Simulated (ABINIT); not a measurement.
# PbI2 (P-3m1): one start, several treatments of the self-energy, part 2 of 3

Wanted: the gap of PbI2 (P-3m1) under several approximations, with cost.

ABINIT 10.8.3; PBE and many-body steps on it, plane waves. Known limits of the many-body steps: not at the basis limit; exchange with frozen shells missing; no spin-orbit coupling; coarse k mesh.

So far. Step 5 (G0W0, Hybertsen-Louie plasmon pole): Against G0W0 in ABINIT (3×3×2 mesh, 281 bands, screening to 152.4 eV, Godby-Needs plasmon pole), the gap moves by +0.118 eV. Step 6 (G0W0, von der Linden-Horsch plasmon pole): Against G0W0 in ABINIT (3×3×2 mesh, 281 bands, screening to 152.4 eV, Godby-Needs plasmon pole), the gap moves by +0.044 eV.

## (7) G0W0, Engel-Farid plasmon pole

Level of this step: G0W0 on PBE, plane waves, norm-conserving pseudopotentials (ABINIT).

File run.abi:

```
acell 3*1.0 Angstrom
rprim 
  4.554999999978 0.000000000005 0.000000000000
  -2.277499999993 3.944745714217 0.000000000000
  0.000000000000 0.000000000000 6.977000000000
ntypat 2
znucl 82 53
natom 3
typat 1 2 2
xred 
  0.000000000000 0.000000000000 0.000000000000
  0.333333333333 0.666666666667 0.265000000000
  0.666666666667 0.333333333333 0.735000000000
pp_dirpath "pseudos"
pseudos "Pb.upf, I.upf"
ecut 31
ngkpt 3 3 2
nshiftk 1
shiftk 0 0 0
kptopt 1
chksymbreak 0
istwfk *1
occopt 1
irdwfk 1
optdriver 4
nband 281
gwcalctyp 0
ecutsigx 31
symsigma 1
nkptgw 2
kptgw 
  0.0000000000 0.0000000000 0.5000000000
  0.0000000000 0.0000000000 0.0000000000
bdgw 
  12 17
  12 17
ecuteps 5.6
irdscr 1
ppmodel 4
indata_prefix "in"
outdata_prefix "out"
tmpdata_prefix "tmp"
```

Run with:

```sh
$ OMP_NUM_THREADS=1 mpirun -n 8 abinit run.abi > log
```

The log of the run:

```text
.Version 10.8.3 of ABINIT. v10.8.2 released Aug 2026.

 Symmetries : space group P-3 m 1 (#164); Bravais hP (primitive hexag.)
[... echo of the input left out ...]
== DATASET  1 ==================================================================
-   mpi_nproc: 8, omp_nthreads: 1 (-1 if OMP is not activated)

--- !DatasetInfo
iteration_state: {dtset: 1, }
dimensions: {natom: 3, nkpt: 6, mband: 281, nsppol: 1, nspinor: 1, nspden: 1, mpw: 7018, }
cutoff_energies: {ecut:  31.0, pawecutdg:  -1.0, }
[...]
Band     E0 <VxcDFT>   SigX SigC(E0)      Z dSigC/dE  Sig(E)    E-E0       E
[...]
16   4.664 -10.191  -7.064  -3.144   0.803  -0.246 -10.205  -0.014   4.650
       17   4.664 -10.191  -7.064  -3.144   0.803  -0.246 -10.205  -0.014   4.650

== END DATASET(S) ==============================================================
================================================================================

 -outvars: echo values of variables after computation  --------
           etotal      0.0000000000E+00
            nband         281
             nkpt           6
          spgroup         164
 [... the other variables as echoed above ...]

 Calculation completed.
```

The job ended after 26 s (8 MPI ranks of Intel Xeon Platinum 8259CL at 2.50GHz (Skylake/Cascade Lake), shared host; peak memory 2.3 GiB).

This step gave:

```yaml
g0w0_gap_on_the_points_computed: 2.979 eV
starting_gap_on_the_mesh: 2.221 eV
k_of_the_valence_top: 0, 0, 0.5
k_of_the_conduction_bottom: 0, 0, 0.5
least_direct_g0w0_gap_on_the_computed_points: 2.979 eV
```

Against G0W0 in ABINIT (3×3×2 mesh, 281 bands, screening to 152.4 eV, Godby-Needs plasmon pole), the gap moves by +0.065 eV.

## (8) One-shot SEX

This step: one-shot SEX on PBE, plane waves, norm-conserving pseudopotentials.

run.abi: that of step 7 with these lines changed.

```diff
@@ -26,3 +26,3 @@
 nband 281
-gwcalctyp 0
+gwcalctyp 6
 ecutsigx 31
@@ -38,3 +38,2 @@
 irdscr 1
-ppmodel 4
 indata_prefix "in"
```

The log of the run:

```text
.Version 10.8.3 of ABINIT. v10.8.2 released Aug 2026.

 Symmetries : space group P-3 m 1 (#164); Bravais hP (primitive hexag.)
[... echo of the input left out ...]
== DATASET  1 ==================================================================
-   mpi_nproc: 8, omp_nthreads: 1 (-1 if OMP is not activated)

--- !DatasetInfo
iteration_state: {dtset: 1, }
dimensions: {natom: 3, nkpt: 6, mband: 281, nsppol: 1, nspinor: 1, nspden: 1, mpw: 7018, }
cutoff_energies: {ecut:  31.0, pawecutdg:  -1.0, }
[...]
Band     E0 <VxcDFT>   SigX SigC(E0)      Z dSigC/dE  Sig(E)    E-E0       E
[...]
16   4.664 -10.191  -7.064   4.057   1.000   0.000  -3.008   7.183  11.847
       17   4.664 -10.191  -7.064   4.057   1.000   0.000  -3.008   7.183  11.847

== END DATASET(S) ==============================================================
================================================================================

 -outvars: echo values of variables after computation  --------
           etotal      0.0000000000E+00
            nband         281
             nkpt           6
          spgroup         164
 [... the other variables as echoed above ...]

 Calculation completed.
```

The job ended after 4.8 s (8 MPI ranks; peak memory 0.94 GiB).

This step gave:

```yaml
quasiparticle_gap_on_the_points_computed: 2.189 eV
starting_gap_on_the_mesh: 2.221 eV
k_of_the_valence_top: 0, 0, 0.5
k_of_the_conduction_bottom: 0, 0, 0.5
least_direct_quasiparticle_gap_on_the_computed_points: 2.189 eV
```

Against G0W0 in ABINIT (3×3×2 mesh, 281 bands, screening to 152.4 eV, Godby-Needs plasmon pole), the gap moves by −0.725 eV.

## (9) One-shot COHSEX

This step: one-shot COHSEX on PBE, plane waves, norm-conserving pseudopotentials.

run.abi: that of step 8 with these lines changed.

```diff
@@ -26,3 +26,3 @@
 nband 281
-gwcalctyp 6
+gwcalctyp 7
 ecutsigx 31
```

The log of the run:

```text
.Version 10.8.3 of ABINIT. v10.8.2 released Aug 2026.

 Symmetries : space group P-3 m 1 (#164); Bravais hP (primitive hexag.)
[... echo of the input left out ...]
== DATASET  1 ==================================================================
-   mpi_nproc: 8, omp_nthreads: 1 (-1 if OMP is not activated)

--- !DatasetInfo
iteration_state: {dtset: 1, }
dimensions: {natom: 3, nkpt: 6, mband: 281, nsppol: 1, nspinor: 1, nspden: 1, mpw: 7018, }
cutoff_energies: {ecut:  31.0, pawecutdg:  -1.0, }
[...]
Band     E0 <VxcDFT>   SigX SigC(E0)      Z dSigC/dE  Sig(E)    E-E0       E
[...]
16   4.664 -10.191  -7.064  -4.274   1.000   0.000 -11.338  -1.147   3.517
       17   4.664 -10.191  -7.064  -4.274   1.000   0.000 -11.338  -1.147   3.517

== END DATASET(S) ==============================================================
================================================================================

 -outvars: echo values of variables after computation  --------
           etotal      0.0000000000E+00
            nband         281
             nkpt           6
          spgroup         164
 [... the other variables as echoed above ...]

 Calculation completed.
```

The job ended after 5.1 s (8 MPI ranks; peak memory 0.95 GiB; 38 s of CPU time).

This step gave:

```yaml
quasiparticle_gap_on_the_points_computed: 3.859 eV
starting_gap_on_the_mesh: 2.221 eV
k_of_the_valence_top: 0, 0, 0.5
k_of_the_conduction_bottom: 0, 0, 0.5
least_direct_quasiparticle_gap_on_the_computed_points: 3.859 eV
```

Against G0W0 in ABINIT (3×3×2 mesh, 281 bands, screening to 152.4 eV, Godby-Needs plasmon pole), the gap moves by +0.945 eV.

## (10) One-shot Hartree-Fock

This step: one-shot Hartree-Fock on PBE, plane waves, norm-conserving pseudopotentials.

run.abi: that of step 9 with these lines changed.

```diff
@@ -25,4 +25,4 @@
 optdriver 4
-nband 281
-gwcalctyp 7
+nband 18
+gwcalctyp 5
 ecutsigx 31
@@ -36,4 +36,4 @@
   12 17
-ecuteps 5.6
-irdscr 1
+ixc_sigma 40
+fftgw 31
 indata_prefix "in"
```

The log of the run:

```text
.Version 10.8.3 of ABINIT. v10.8.2 released Aug 2026.

 Symmetries : space group P-3 m 1 (#164); Bravais hP (primitive hexag.)
[... echo of the input left out ...]
== DATASET  1 ==================================================================
-   mpi_nproc: 8, omp_nthreads: 1 (-1 if OMP is not activated)

--- !DatasetInfo
iteration_state: {dtset: 1, }
dimensions: {natom: 3, nkpt: 6, mband: 18, nsppol: 1, nspinor: 1, nspden: 1, mpw: 7018, }
cutoff_energies: {ecut:  31.0, pawecutdg:  -1.0, }
[...]
Band     E0 <VxcDFT>   SigX SigC(E0)      Z dSigC/dE  Sig(E)    E-E0       E
[...]
16   4.664 -10.191  -7.064   0.000   1.000   0.000  -7.064   3.127   7.791
       17   4.664 -10.191  -7.064   0.000   1.000   0.000  -7.064   3.127   7.791

== END DATASET(S) ==============================================================
================================================================================

 -outvars: echo values of variables after computation  --------
           etotal      0.0000000000E+00
            nband          18
             nkpt           6
          spgroup         164
 [... the other variables as echoed above ...]

 Calculation completed.
```

It took 4.3 s on 8 MPI ranks; peak memory 0.89 GiB; 32 s of CPU time.

This step gave:

* quasiparticle gap on the points computed: 7.252 eV
* starting gap on the mesh: 2.221 eV
* k of the valence top: 0, 0, 0.5
* k of the conduction bottom: 0, 0, 0.5
* least direct quasiparticle gap on the computed points: 7.252 eV

Against G0W0 in ABINIT (3×3×2 mesh, 281 bands, screening to 152.4 eV, Godby-Needs plasmon pole), the gap moves by +4.338 eV.

## (11) Screening, 3×3×2 mesh, 281 bands, screening to 152.4 eV

This step: RPA screening on PBE, plane waves, norm-conserving pseudopotentials.

run.abi: that of step 10 with these lines changed.

```diff
@@ -24,16 +24,14 @@
 irdwfk 1
-optdriver 4
-nband 18
-gwcalctyp 5
-ecutsigx 31
-symsigma 1
-nkptgw 2
-kptgw 
-  0.0000000000 0.0000000000 0.5000000000
-  0.0000000000 0.0000000000 0.0000000000
-bdgw 
-  12 17
-  12 17
-ixc_sigma 40
-fftgw 31
+optdriver 3
+nband 281
+ecuteps 5.6
+inclvkb 2
+awtr 1
+symchi 1
+gwcalctyp 2
+nfreqre 16
+freqremax 40 eV
+nfreqim 8
+spmeth 1
+nomegasf 120
 indata_prefix "in"
```

The log of the run:

```text
.Version 10.8.3 of ABINIT. v10.8.2 released Aug 2026.

 Symmetries : space group P-3 m 1 (#164); Bravais hP (primitive hexag.)
[... echo of the input left out ...]
== DATASET  1 ==================================================================
-   mpi_nproc: 8, omp_nthreads: 1 (-1 if OMP is not activated)

--- !DatasetInfo
iteration_state: {dtset: 1, }
dimensions: {natom: 3, nkpt: 6, mband: 281, nsppol: 1, nspinor: 1, nspden: 1, mpw: 7018, }
cutoff_energies: {ecut:  31.0, pawecutdg:  -1.0, }
electrons: {nelect:   2.80000000E+01, charge:   0.00000000E+00, occopt:   1.00000000E+00, tsmear:   1.00000000E-02, }

 SCREENING: Calculation of the susceptibility and dielectric matrices

 Based on a program developped by R.W. Godby, V. Olevano, G. Onida, and L. Reining.
 Incorporated in ABINIT by V. Olevano, G.-M. Rignanese, and M. Torrent.
.Using double precision arithmetic ; gwpc =  8

[... cell and pseudopotentials left out ...]
--------------------------------------------------------------------------------

 ==== K-mesh for the wavefunctions ====
 Number of points in the irreducible wedge :     6
[... list of points left out ...]
 Together with 12 symmetry operations and time-reversal symmetry
 yields    18 points in the full Brillouin Zone.

 ==== Q-mesh for the screening function ====
 Number of points in the irreducible wedge :     6
[... list of points left out ...]
 Together with 12 symmetry operations and time-reversal symmetry
 yields    18 points in the full Brillouin Zone.

 setmesh: FFT mesh size selected  =    27x   27x   48
          total number of points  =        34992

 vcoul_init : cutoff-mode = AUXILIARY_FUNCTION
 q-points for optical limit:   1
     1)      0.000010    0.000020    0.000030

- screening: taking advantage of time-reversal symmetry
- Maximum band index for partially occupied states nbvw = 14
- Remaining bands to be divided among processors   nbcw = 267
- Number of bands treated by each node ~33

 Number of electrons calculated from density =   28.0000; Expected =   28.0000
 average of density, n =  0.033097
 r_s =    1.9322
 omega_plasma =   17.5488 [eV]

 calculating chi0 at frequencies [eV] :
  1    0.000000E+00    0.000000E+00
  2    2.666667E+00    0.000000E+00
  3    5.333333E+00    0.000000E+00
[...]
23    0.000000E+00    4.469383E+01
 24    0.000000E+00    6.292939E+01

--------------------------------------------------------------------------------
  q-point number  1        q = ( 0.000000, 0.000000, 0.000000) [r.l.u.]
--------------------------------------------------------------------------------
[... chi0 elements left out ...]
  [... further frequencies ...]

 No. of calculated frequencies >  15, stop printing
 For q-point:  0.000010 0.000020 0.000030
  dielectric constant =   6.2169
  dielectric constant without local fields =   7.7861

  Average fulfillment of the sum rule on Im[epsilon] for q-point    1 :    114.38  [%]
[... wings left out ...]
  q-point number  2        q = ( 0.333333, 0.000000, 0.000000) [r.l.u.]
--------------------------------------------------------------------------------
[... chi0 elements left out ...]
  [... further frequencies ...]

 No. of calculated frequencies >  15, stop printing
  Average fulfillment of the sum rule on Im[epsilon] for q-point    2 :    122.39  [%]

 [... 4 further q-points ...]
```

Elapsed: 2.4 min, on 8 MPI ranks; peak memory 4.3 GiB; 19 min of CPU time.

Numbers from this step:

* ε∞ with local fields, on this mesh, along the program's q direction: 6.217
* the same without local fields: 7.786
* plasma frequency: 17.55 eV
* plane waves in the screening matrix: 537

## (12) G0W0, contour deformation

This step: G0W0 on PBE, plane waves, norm-conserving pseudopotentials.

run.abi: that of step 11 with these lines changed.

```diff
@@ -24,14 +24,17 @@
 irdwfk 1
-optdriver 3
+optdriver 4
 nband 281
+gwcalctyp 2
+ecutsigx 31
+symsigma 1
+nkptgw 2
+kptgw 
+  0.0000000000 0.0000000000 0.5000000000
+  0.0000000000 0.0000000000 0.0000000000
+bdgw 
+  12 17
+  12 17
 ecuteps 5.6
-inclvkb 2
-awtr 1
-symchi 1
-gwcalctyp 2
-nfreqre 16
-freqremax 40 eV
-nfreqim 8
-spmeth 1
-nomegasf 120
+irdscr 1
+gwmem 01
 indata_prefix "in"
```

The log of the run:

```text
.Version 10.8.3 of ABINIT. v10.8.2 released Aug 2026.

 Symmetries : space group P-3 m 1 (#164); Bravais hP (primitive hexag.)
[... echo of the input left out ...]
== DATASET  1 ==================================================================
-   mpi_nproc: 8, omp_nthreads: 1 (-1 if OMP is not activated)

--- !DatasetInfo
iteration_state: {dtset: 1, }
dimensions: {natom: 3, nkpt: 6, mband: 281, nsppol: 1, nspinor: 1, nspden: 1, mpw: 7018, }
cutoff_energies: {ecut:  31.0, pawecutdg:  -1.0, }
[...]
Band     E0 <VxcDFT>   SigX SigC(E0)      Z dSigC/dE  Sig(E)    E-E0       E
[...]
17   4.664 -10.191  -7.064  -2.973   0.771  -0.296 -10.073   0.118   4.782
       17   0.000   0.000   0.000   0.000   0.000   0.000   0.000   0.000   0.000

== END DATASET(S) ==============================================================
================================================================================

 -outvars: echo values of variables after computation  --------
           etotal      0.0000000000E+00
            nband         281
             nkpt           6
          spgroup         164
 [... the other variables as echoed above ...]

 Calculation completed.
```

Wall time 38 s (8 MPI ranks); peak memory 2.7 GiB; 5 min of CPU time.

Numbers from this step:

| Quantity | Value |
| --- | --- |
| G0W0 gap on the points computed | 2.961 eV |
| starting gap on the mesh | 2.221 eV |
| k of the valence top | 0, 0, 0.5 |
| k of the conduction bottom | 0, 0, 0.5 |
| least direct G0W0 gap on the computed points | 2.961 eV |

Against G0W0 in ABINIT (3×3×2 mesh, 281 bands, screening to 152.4 eV, Godby-Needs plasmon pole), the gap moves by +0.047 eV.

(Part 2 of 3 ends here.)

[Paths, hosts, dates, memory and timing lines, banners, echoed tables and standing remarks are left out of the program output.]

[Logs are printed without paths, hosts, clocks, repeated set-up lines and the standing remarks that a program may print on its own settings, such as how far it seeks lower states.]

[Runs of the session that timed out or met a known fault of the program may be left out.]

[Hosts, paths, dates, database ids (printed as entryN), source tags and the programs' standing remarks are cut or masked in the printed files.]

[G0W0 gaps are taken among the corrected bands and points alone; a level outside them can change the order at an edge.]

[Where the unnamed code stands beside ABINIT at settings called matched, ABINIT's density can come from a denser mesh and the files from another edition; pairs whose starting gaps differed by over 0.03 eV were left out, so agreement reads better than it is.]
